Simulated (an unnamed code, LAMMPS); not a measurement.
# An extra electron or hole in a frame of Mg2+ triflate in trimethyl phosphate and diglyme from 260 K (131 atoms)

Aim: add and remove one electron in a frame of Mg2+ triflate in trimethyl phosphate and diglyme from 260 K (131 atoms), with atoms held and relaxed, and read trapping energy and localisation.

Method: Kohn-Sham DFT, PBE+D3(BJ), PAW (set soft_2), plane waves, in the unnamed code.

## Step 1: The starting structure

The cell holds 131 atoms: 26 C, 28 O, 64 H, 4 P, 2 S, 6 F and 1 Mg. Cell: a = 11.362 Å, b = 11.362 Å, c = 11.362 Å, α = 90.0°, β = 90.0°, γ = 90.0°. 4 trimethyl phosphate, 2 diglyme, 1 Mg2+, 2 triflate placed at random, at 1.3 g/cm³; overlaps pushed apart, then 10 ps at 550 K with divalent ions of Li, Roberts, Chakravorty and Merz (J. Chem. Theory Comput. 9, 2733 (2013)); MMFF94 bonds, angles, torsions, charges and radii (Halgren, J. Comput. Chem. 17, 490 (1996)) in harmonic and 12-6 forms; charges of ions scaled by 0.8. Snapshot after 30 ps at 260 K and fixed volume.

Limits known from the start: The network of contacts between molecules at the start is that of the classical potential that made the cell, and needn't be the one that DFT or experiment would give. Only the Γ point is sampled, in a cell whose shortest periodic width is 11 Å. The liquid is relaxed first, so the results are those of a frozen frame at zero temperature.

## Step 2: Single point at the start

A single point comes first, to see the forces before anything moves.

Contents of input.yaml:

```yaml
crystal:
  lattice:
    - [11.3624, 0.0, 0.0]
    - [0.0, 11.3624, 0.0]
    - [0.0, 0.0, 11.3624]
  atoms:
    - { symbol: C, position: [0.47244, 0.08822, 0.96217] }
    - { symbol: O, position: [0.53043, 0.17442, 0.03393] }
    - { symbol: C, position: [0.45363, 0.2674, 0.06394] }
    - { symbol: C, position: [0.52436, 0.3452, 0.14856] }
    - { symbol: O, position: [0.44416, 0.4229, 0.20842] }
    - { symbol: C, position: [0.50505, 0.51062, 0.27305] }
    - { symbol: C, position: [0.41741, 0.58203, 0.34165] }
    - { symbol: O, position: [0.47366, 0.64035, 0.43466] }
    - { symbol: C, position: [0.38313, 0.66659, 0.52164] }
    - { symbol: H, position: [0.54169, 0.02591, 0.93978] }
    - { symbol: H, position: [0.43608, 0.13177, 0.88589] }
    - { symbol: H, position: [0.40231, 0.04329, 0.01053] }
    - { symbol: H, position: [0.43255, 0.31597, 0.98126] }
    - { symbol: H, position: [0.37308, 0.23488, 0.09724] }
    - { symbol: H, position: [0.56788, 0.29476, 0.22085] }
    - { symbol: H, position: [0.59297, 0.39218, 0.10211] }
    - { symbol: H, position: [0.56047, 0.56265, 0.21844] }
    - { symbol: H, position: [0.55501, 0.46654, 0.33371] }
    - { symbol: H, position: [0.37517, 0.64719, 0.28538] }
    - { symbol: H, position: [0.35303, 0.513, 0.36403] }
    - { symbol: H, position: [0.33887, 0.58424, 0.55019] }
    - { symbol: H, position: [0.31783, 0.73116, 0.4858] }
    - { symbol: H, position: [0.42165, 0.69329, 0.59955] }
    - { symbol: C, position: [0.82812, 0.04395, 0.85701] }
    - { symbol: O, position: [0.82454, 0.13674, 0.77778] }
    - { symbol: C, position: [0.73913, 0.21948, 0.80693] }
    - { symbol: C, position: [0.7386, 0.31814, 0.72251] }
    - { symbol: O, position: [0.63602, 0.38596, 0.75136] }
    - { symbol: C, position: [0.61784, 0.48667, 0.6795] }
    - { symbol: C, position: [0.70081, 0.58474, 0.70724] }
    - { symbol: O, position: [0.66507, 0.6889, 0.64053] }
    - { symbol: C, position: [0.69302, 0.78132, 0.72016] }
    [... 93 atom lines left out ...]
    - { symbol: O, position: [0.72926, 0.61377, 0.41216] }
    - { symbol: C, position: [0.94463, 0.51413, 0.42154] }
    - { symbol: F, position: [0.95926, 0.5637, 0.53253] }
    - { symbol: F, position: [0.02037, 0.57817, 0.35586] }
    - { symbol: F, position: [0.99442, 0.40401, 0.42771] }
    - { symbol: Mg, position: [0.6294, 0.74504, 0.46832] }
kpoints:
  mp_grid: { grid: [1, 1, 1] }
hamiltonian:
  xc: pbe
  dispersion: d3bj
scf:
  occupations: { method: gaussian, width: 0.05 }
output:
  forces: true
```

Started as:

```bash
$ dft run input.yaml --threads 4 --pin off --max-ram 12288MiB --backend cpu --events-out ev --progress --plain --runs-dir out
```

Numbers of over 12 decimals in the logs are rounded to 6 here.

Log:

```text
[...]
Pseudopotentials: kind: paw
Pseudopotential: C, paw, valence charge 4, recommended cutoff 420 eV (normal), C.paw
Pseudopotential: O, paw, valence charge 6, recommended cutoff 420 eV (normal), O.paw
Pseudopotential: H, paw, valence charge 1, recommended cutoff 420 eV (normal), H.paw
Pseudopotential: P, paw, valence charge 5, recommended cutoff 420 eV (normal), P.paw
Pseudopotential: S, paw, valence charge 6, recommended cutoff 420 eV (normal), S.paw
Pseudopotential: F, paw, valence charge 7, recommended cutoff 420 eV (normal), F.paw
Pseudopotential: Mg, paw, valence charge 10, recommended cutoff 420 eV (normal), Mg.paw
[...]
Crystal: 131 atoms, lattice volume = 1466.933 Å³
Basis set: ecut = 420 eV, 28545 PW (Γ), exchange–correlation on 160×160×160 points (8 copies of the dense FFT grid, shifted against one another)
Bands: 341, of which v1, the nominal top of the filled ones, is band 210 counted from 1 (209 counted from 0)
Symmetry: 1 space group operations
Space group: P1 (ITA 1), of the structure as read, at distance tolerance 1.1e-4 Å
k-points: 1
[...]
Initial density: superposition of atomic densities (neutral atoms: chi_scale 0, normalization atom), corrected by the library's trained network
Initial wavefunctions: pseudopotential atomic-orbital guess
[...]
SCF iter   1: F=—  HF=-35032.053312 eV  |F-HF|=—  |Δ(HF+E_count)|=         —  Δρ=4.88e-3  dr2=6.14e-1  ethr=1.77e-3  ⟨swp⟩=7.0  Hψ=1672  notcnv=0  defer=102
preconditioner: auto → Resta (q_TF=auto, 2.215 Å⁻¹)  ε∞=2.4  [insulator: Δε(μ)=4.881 eV  Ē_g=16.309 eV  σ=0.050 eV  W_gap=1.00  n_scr=256 (ndim 8)  ℏωp=19.4 eV  f_vac=0.278  D(μ)=0.00/eV (n_scr^D=0)  ε∞_Penn≈2.4]
SCF iter   2: F=—  HF=-35031.885923 eV  |F-HF|=—  |Δ(HF+E_count)|=   1.67e-1  Δρ=2.63e-3  dr2=1.52e-1  ethr=1.46e-4  ⟨swp⟩=2.0  Hψ=446  notcnv=0  defer=126
SCF iter   3: F=—  HF=-35031.864389 eV  |F-HF|=—  |Δ(HF+E_count)|=   2.15e-2  Δρ=1.54e-3  dr2=4.46e-2  ethr=3.63e-5  ⟨swp⟩=4.0  Hψ=432  notcnv=0  defer=28
automatic band count: iteration 3 solves 243 bands in place of 341: the levels show a gap, and the empty bands left out lie too high to hold charge; the band table lists the bands solved (type scf.n_extra_bands for more)
SCF iter   4: F=—  HF=-35031.854604 eV  |F-HF|=—  |Δ(HF+E_count)|=   9.79e-3  Δρ=5.36e-4  dr2=5.81e-3  ethr=1.06e-5  ⟨swp⟩=3.0  Hψ=490  notcnv=0  defer=24
SCF iter   5: F=—  HF=-35031.853897 eV  |F-HF|=—  |Δ(HF+E_count)|=   7.07e-4  Δρ=3.07e-4  dr2=1.34e-3  ethr=1.38e-6  ⟨swp⟩=3.0  Hψ=472  notcnv=0  defer=24
[...]
SCF iter  10: F=—  HF=-35031.851572 eV  |F-HF|=—  |Δ(HF+E_count)|=   2.03e-7  Δρ=3.01e-6  dr2=1.97e-7  ethr=2.47e-10  ⟨swp⟩=3.0  Hψ=440  notcnv=0  defer=24
SCF iter  11: F=-35031.851572 eV  HF=-35031.851572 eV  |F-HF|=7.05e-9  |Δ(HF+E_count)|=   1.52e-7  Δρ=1.83e-6  dr2=4.97e-8  ethr=2.38e-11  ⟨swp⟩=5.0  Hψ=919  notcnv=0
SCF 1 converged in 11 iterations: F = -35031.851572 eV  dr2 = 4.97e-8
[...]
SCF converged after 11 iterations
Free energy (F): -35031.851572 eV
Harris-Foulkes:  -35031.851572 eV  (|F-HF|=7.05e-9)
Internal energy: -35031.851572 eV  (E = F + TS)
E sigma→0 (E₀):  -35031.851572 eV
Fermi energy:    2.155566 eV
--- Per-component energies (eV) ---
[...]
Σ components = -35031.851572   (vs F -35031.851572, Δ=0.00e0)
--- Forces (eV/Å), atoms counted from 1 ---
  atom   1  C      0.71859256     0.45002029     0.72764314
  atom   2  O     -0.14828989    -0.60959420     0.00442217
  atom   3  C      1.84610260     0.86575740    -0.84758604
  atom   4  C     -0.97608302    -0.40550744     1.26964446
[...]
atom 131  Mg     0.99780239    -0.46027631     0.01433121
  max |Σ_I F_I| component: 1.06e-4 eV/Å
```

Run time: 21 s. Hardware: 4 threads of Intel Xeon at 2.80GHz (Skylake/Cascade Lake), shared host; peak memory 1.8 GiB; 62 s of CPU time.

The column dr2 measures how far the density is from self-consistency, as an energy; F and HF (Harris–Foulkes) agree once it is small.

The r.m.s. force at the start is 0.88 eV/Å.

## Step 3: Relaxation

The atoms are relaxed in the fixed cell, aiming at the force tolerance of the input.

Contents of input.yaml:

```yaml
crystal:
  lattice:
    - [11.3624, 0.0, 0.0]
    - [0.0, 11.3624, 0.0]
    - [0.0, 0.0, 11.3624]
  atoms:
    [... the 131 atom lines of step 2 ...]
kpoints:
  mp_grid: { grid: [1, 1, 1] }
hamiltonian:
  xc: pbe
  dispersion: d3bj
scf:
  occupations: { method: gaussian, width: 0.05 }
output:
  forces: true
relax:
  f_tol: 0.06
  max_steps: 150
```

Log:

```text
[...]
Crystal: 131 atoms, lattice volume = 1466.933 Å³
Basis set: ecut = 420 eV, 28545 PW (Γ), exchange–correlation on 160×160×160 points (8 copies of the dense FFT grid, shifted against one another)
Bands: 341, of which v1, the nominal top of the filled ones, is band 210 counted from 1 (209 counted from 0)
Symmetry: 1 space group operations
[...]
k-points: 1
[...]
SCF iter   1: F=—  HF=-35032.053313 eV  |F-HF|=—  |Δ(HF+E_count)|=         —  Δρ=4.88e-3  dr2=6.14e-1  ethr=1.77e-3  ⟨swp⟩=7.0  Hψ=1672  notcnv=0  defer=102
[...]
SCF iter   6: F=—  HF=-35031.851594 eV  |F-HF|=—  |Δ(HF+E_count)|=   1.70e-4  Δρ=1.25e-4  dr2=2.17e-4  ethr=3.12e-7  ⟨swp⟩=3.0  Hψ=531  notcnv=0  defer=122
SCF iter   7: F=-35031.851567 eV  HF=-35031.851574 eV  |F-HF|=7.21e-6  |Δ(HF+E_count)|=   2.00e-5  Δρ=3.45e-5  dr2=2.24e-5  ethr=2.14e-8  ⟨swp⟩=4.0  Hψ=1195  notcnv=0
SCF 1 converged in 7 iterations: F = -35031.851567 eV  dr2 = 2.24e-5
[...]
relax step   1: F+E_penalty+E_count = -35031.85156655 eV  Δ(F+E_penalty+E_count) = +0.000e0 eV  max|allowed force component| = 3.284e0 eV/Å  Δτ_max = 0.0000 Å  (7 SCF iters, dr2 threshold 9.00e-5 eV, accepted)
[...]
relax step   2: F+E_penalty+E_count = -35035.86298549 eV  Δ(F+E_penalty+E_count) = -4.011e0 eV  max|allowed force component| = 2.113e0 eV/Å  Δτ_max = 0.1910 Å  (7 SCF iters, dr2 threshold 1.00e-4 eV, accepted)
[...]
relax step   3: F+E_penalty+E_count = -35036.82099959 eV  Δ(F+E_penalty+E_count) = -9.580e-1 eV  max|allowed force component| = 9.062e-1 eV/Å  Δτ_max = 0.1939 Å  (7 SCF iters, dr2 threshold 1.00e-4 eV, accepted)
relax step   4: F+E_penalty+E_count = -35037.07125786 eV  Δ(F+E_penalty+E_count) = -2.503e-1 eV  max|allowed force component| = 4.947e-1 eV/Å  Δτ_max = 0.1752 Å  (6 SCF iters, dr2 threshold 1.00e-4 eV, accepted)
relax step   5: F+E_penalty+E_count = -35037.22658247 eV  Δ(F+E_penalty+E_count) = -1.553e-1 eV  max|allowed force component| = 3.807e-1 eV/Å  Δτ_max = 0.1929 Å  (7 SCF iters, dr2 threshold 4.50e-5 eV, accepted)
relax step   6: F+E_penalty+E_count = -35037.29200854 eV  Δ(F+E_penalty+E_count) = -6.543e-2 eV  max|allowed force component| = 4.889e-1 eV/Å  Δτ_max = 0.1691 Å  (7 SCF iters, dr2 threshold 4.32e-5 eV, accepted)
relax step   7: F+E_penalty+E_count = -35037.35117131 eV  Δ(F+E_penalty+E_count) = -5.916e-2 eV  max|allowed force component| = 3.081e-1 eV/Å  Δτ_max = 0.1383 Å  (6 SCF iters, dr2 threshold 1.00e-4 eV, accepted)
relax step   8: F+E_penalty+E_count = -35037.39156144 eV  Δ(F+E_penalty+E_count) = -4.039e-2 eV  max|allowed force component| = 4.562e-1 eV/Å  Δτ_max = 0.1965 Å  (6 SCF iters, dr2 threshold 3.77e-5 eV, accepted)
relax step   9: F+E_penalty+E_count = -35037.41441615 eV  Δ(F+E_penalty+E_count) = -2.285e-2 eV  max|allowed force component| = 5.713e-1 eV/Å  Δτ_max = 0.1615 Å  (6 SCF iters, dr2 threshold 8.27e-5 eV, accepted)
relax step  10: F+E_penalty+E_count = -35037.43374097 eV  Δ(F+E_penalty+E_count) = -1.932e-2 eV  max|allowed force component| = 3.336e-1 eV/Å  Δτ_max = 0.2000 Å  (6 SCF iters, dr2 threshold 1.00e-4 eV, accepted)
relax step  11: F+E_penalty+E_count = -35037.47335488 eV  Δ(F+E_penalty+E_count) = -3.961e-2 eV  max|allowed force component| = 1.905e-1 eV/Å  Δτ_max = 0.1254 Å  (6 SCF iters, dr2 threshold 3.79e-5 eV, accepted)
relax step  12: F+E_penalty+E_count = -35037.49298929 eV  Δ(F+E_penalty+E_count) = -1.963e-2 eV  max|allowed force component| = 2.788e-1 eV/Å  Δτ_max = 0.0962 Å  (7 SCF iters, dr2 threshold 1.18e-5 eV, accepted)
relax step  13: F+E_penalty+E_count = -35037.51097081 eV  Δ(F+E_penalty+E_count) = -1.798e-2 eV  max|allowed force component| = 4.494e-1 eV/Å  Δτ_max = 0.1174 Å  (7 SCF iters, dr2 threshold 2.54e-5 eV, accepted)
relax step  14: F+E_penalty+E_count = -35037.52910384 eV  Δ(F+E_penalty+E_count) = -1.813e-2 eV  max|allowed force component| = 5.415e-1 eV/Å  Δτ_max = 0.1127 Å  (6 SCF iters, dr2 threshold 1.00e-4 eV, accepted)
relax step  15: F+E_penalty+E_count = -35037.54882793 eV  Δ(F+E_penalty+E_count) = -1.972e-2 eV  max|allowed force component| = 6.028e-1 eV/Å  Δτ_max = 0.1297 Å  (5 SCF iters, dr2 threshold 1.00e-4 eV, accepted)
relax step  16: F+E_penalty+E_count = -35037.56940388 eV  Δ(F+E_penalty+E_count) = -2.058e-2 eV  max|allowed force component| = 5.351e-1 eV/Å  Δτ_max = 0.1070 Å  (5 SCF iters, dr2 threshold 1.00e-4 eV, accepted)
relax step  17: F+E_penalty+E_count = -35037.59957311 eV  Δ(F+E_penalty+E_count) = -3.017e-2 eV  max|allowed force component| = 1.261e-1 eV/Å  Δτ_max = 0.2000 Å  (6 SCF iters, dr2 threshold 1.00e-4 eV, accepted)
relax step  18: F+E_penalty+E_count = -35037.58666469 eV  Δ(F+E_penalty+E_count) = +1.291e-2 eV  max|allowed force component| = 3.596e-1 eV/Å  Δτ_max = 0.2000 Å  (10 SCF iters, rejected (line search))
relax step  19: F+E_penalty+E_count = -35037.61589831 eV  Δ(F+E_penalty+E_count) = -1.633e-2 eV  max|allowed force component| = 7.656e-2 eV/Å  Δτ_max = 0.0970 Å  (9 SCF iters, accepted)
relax step  20: F+E_penalty+E_count = -35037.62450836 eV  Δ(F+E_penalty+E_count) = -8.610e-3 eV  max|allowed force component| = 6.146e-2 eV/Å  Δτ_max = 0.0999 Å  (9 SCF iters, accepted)
relax step  21: F+E_penalty+E_count = -35037.63500933 eV  Δ(F+E_penalty+E_count) = -1.050e-2 eV  max|allowed force component| = 1.377e-1 eV/Å  Δτ_max = 0.1449 Å  (9 SCF iters, accepted)
relax step  22: F+E_penalty+E_count = -35037.64395318 eV  Δ(F+E_penalty+E_count) = -8.944e-3 eV  max|allowed force component| = 3.366e-1 eV/Å  Δτ_max = 0.1940 Å  (6 SCF iters, dr2 threshold 1.22e-5 eV, accepted)
relax step  23: F+E_penalty+E_count = -35037.65533941 eV  Δ(F+E_penalty+E_count) = -1.139e-2 eV  max|allowed force component| = 2.633e-1 eV/Å  Δτ_max = 0.1251 Å  (5 SCF iters, dr2 threshold 1.00e-4 eV, accepted)
relax step  24: F+E_penalty+E_count = -35037.65695757 eV  Δ(F+E_penalty+E_count) = -1.618e-3 eV  max|allowed force component| = 3.165e-1 eV/Å  Δτ_max = 0.2000 Å  (6 SCF iters, dr2 threshold 4.24e-5 eV, accepted)
relax step  25: F+E_penalty+E_count = -35037.66981456 eV  Δ(F+E_penalty+E_count) = -1.286e-2 eV  max|allowed force component| = 1.934e-1 eV/Å  Δτ_max = 0.0407 Å  (5 SCF iters, dr2 threshold 6.13e-5 eV, accepted)
relax step  26: F+E_penalty+E_count = -35037.68163730 eV  Δ(F+E_penalty+E_count) = -1.182e-2 eV  max|allowed force component| = 1.702e-1 eV/Å  Δτ_max = 0.1404 Å  (7 SCF iters, dr2 threshold 1.40e-5 eV, accepted)
relax step  27: F+E_penalty+E_count = -35037.68593322 eV  Δ(F+E_penalty+E_count) = -4.296e-3 eV  max|allowed force component| = 1.084e-1 eV/Å  Δτ_max = 0.0337 Å  (6 SCF iters, dr2 threshold 1.08e-5 eV, accepted)
relax step  28: F+E_penalty+E_count = -35037.69251799 eV  Δ(F+E_penalty+E_count) = -6.585e-3 eV  max|allowed force component| = 5.409e-2 eV/Å  Δτ_max = 0.0871 Å  (7 SCF iters, dr2 threshold 4.76e-6 eV, accepted)
relax step  29: F+E_penalty+E_count = -35037.69251841 eV  Δ(F+E_penalty+E_count) = -4.247e-7 eV  max|allowed force component| = 5.407e-2 eV/Å  Δτ_max = 0.0000 Å  (4 SCF iters, accepted)
relax step  30: F+E_penalty+E_count = -35037.69787696 eV  Δ(F+E_penalty+E_count) = -5.359e-3 eV  max|allowed force component| = 1.232e-1 eV/Å  Δτ_max = 0.1601 Å  (10 SCF iters, accepted)
relax step  31: F+E_penalty+E_count = -35037.70218113 eV  Δ(F+E_penalty+E_count) = -4.304e-3 eV  max|allowed force component| = 1.030e-1 eV/Å  Δτ_max = 0.0328 Å  (6 SCF iters, dr2 threshold 1.52e-5 eV, accepted)
relax step  32: F+E_penalty+E_count = -35037.70995878 eV  Δ(F+E_penalty+E_count) = -7.778e-3 eV  max|allowed force component| = 1.191e-1 eV/Å  Δτ_max = 0.1038 Å  (7 SCF iters, dr2 threshold 7.41e-6 eV, accepted)
relax step  33: F+E_penalty+E_count = -35037.71381358 eV  Δ(F+E_penalty+E_count) = -3.855e-3 eV  max|allowed force component| = 1.521e-1 eV/Å  Δτ_max = 0.0886 Å  (7 SCF iters, dr2 threshold 9.91e-6 eV, accepted)
relax step  34: F+E_penalty+E_count = -35037.71750764 eV  Δ(F+E_penalty+E_count) = -3.694e-3 eV  max|allowed force component| = 1.666e-1 eV/Å  Δτ_max = 0.0696 Å  (6 SCF iters, dr2 threshold 2.31e-5 eV, accepted)
relax step  35: F+E_penalty+E_count = -35037.72155526 eV  Δ(F+E_penalty+E_count) = -4.048e-3 eV  max|allowed force component| = 1.634e-1 eV/Å  Δτ_max = 0.0733 Å  (6 SCF iters, dr2 threshold 2.78e-5 eV, accepted)
relax step  36: F+E_penalty+E_count = -35037.72578948 eV  Δ(F+E_penalty+E_count) = -4.234e-3 eV  max|allowed force component| = 1.567e-1 eV/Å  Δτ_max = 0.0760 Å  (6 SCF iters, dr2 threshold 2.57e-5 eV, accepted)
relax step  37: F+E_penalty+E_count = -35037.72842927 eV  Δ(F+E_penalty+E_count) = -2.640e-3 eV  max|allowed force component| = 1.279e-1 eV/Å  Δτ_max = 0.0479 Å  (6 SCF iters, dr2 threshold 2.26e-5 eV, accepted)
relax step  38: F+E_penalty+E_count = -35037.73052409 eV  Δ(F+E_penalty+E_count) = -2.095e-3 eV  max|allowed force component| = 1.094e-1 eV/Å  Δτ_max = 0.0460 Å  (6 SCF iters, dr2 threshold 1.09e-5 eV, accepted)
relax step  39: F+E_penalty+E_count = -35037.73168966 eV  Δ(F+E_penalty+E_count) = -1.166e-3 eV  max|allowed force component| = 7.431e-2 eV/Å  Δτ_max = 0.0313 Å  (6 SCF iters, dr2 threshold 7.97e-6 eV, accepted)
[...]
relax step  40: F+E_penalty+E_count = -35037.73242239 eV  Δ(F+E_penalty+E_count) = -7.327e-4 eV  max|allowed force component| = 2.557e-2 eV/Å  Δτ_max = 0.0242 Å  (8 SCF iters, accepted)
SCF converged after 8 iterations
Free energy (F): -35037.732422 eV
[...]
Internal energy: -35037.732422 eV  (E = F + TS)
E sigma→0 (E₀):  -35037.732422 eV
Fermi energy:    2.115385 eV
[...]
Σ components = -35037.732422   (vs F -35037.732422, Δ=0.00e0)
--- Forces (eV/Å), atoms counted from 1 ---
  atom   1  C      0.00029564    -0.00048161    -0.00060791
  atom   2  O     -0.00073817    -0.00047426     0.00002474
  atom   3  C     -0.00025990    -0.00003503     0.00054314
  atom   4  C     -0.00007552     0.00076047    -0.00083766
[...]
atom 131  Mg     0.00078287     0.00612806    -0.00262854
  max |Σ_I F_I| component: 1.55e-4 eV/Å
--- Relaxed structure (40 steps of the walk, 39 accepted, 0 SCFs on fresh bases) ---
  F+E_penalty+E_count = -35037.73242239 eV   max|allowed force component| = 2.557e-2 eV/Å
  atoms:
    - { symbol: C, position: [0.494901, 0.134179, 0.955194] }
    - { symbol: O, position: [0.548038, 0.208333, 0.040678] }
    - { symbol: C, position: [0.465648, 0.288545, 0.089778] }
    - { symbol: C, position: [0.530147, 0.361877, 0.180773] }
[...]
- { symbol: Mg, position: [0.620396, 0.761992, 0.468484] }
```

Wall time 10 min (4 threads); peak memory 1.9 GiB; 31 min of CPU time.

The relaxation converged after 40 steps, 5.88 eV below its start, with a largest force component of 0.026 eV/Å.

[end of part 1 of 4]

[Logs are printed without paths, hosts, clocks, repeated set-up lines and the standing remarks that a program may print on its own settings, such as how far it seeks lower states.]

[Hosts, paths, dates, database ids (printed as entryN), source tags and the programs' standing remarks are cut or masked in the printed files.]

[The MMFF94 radii named for the starting cell were scaled by 0.96; in molecules described by MMFF94, hydrogen bound to N, O or S took a small fixed 12-6 site in their place.]
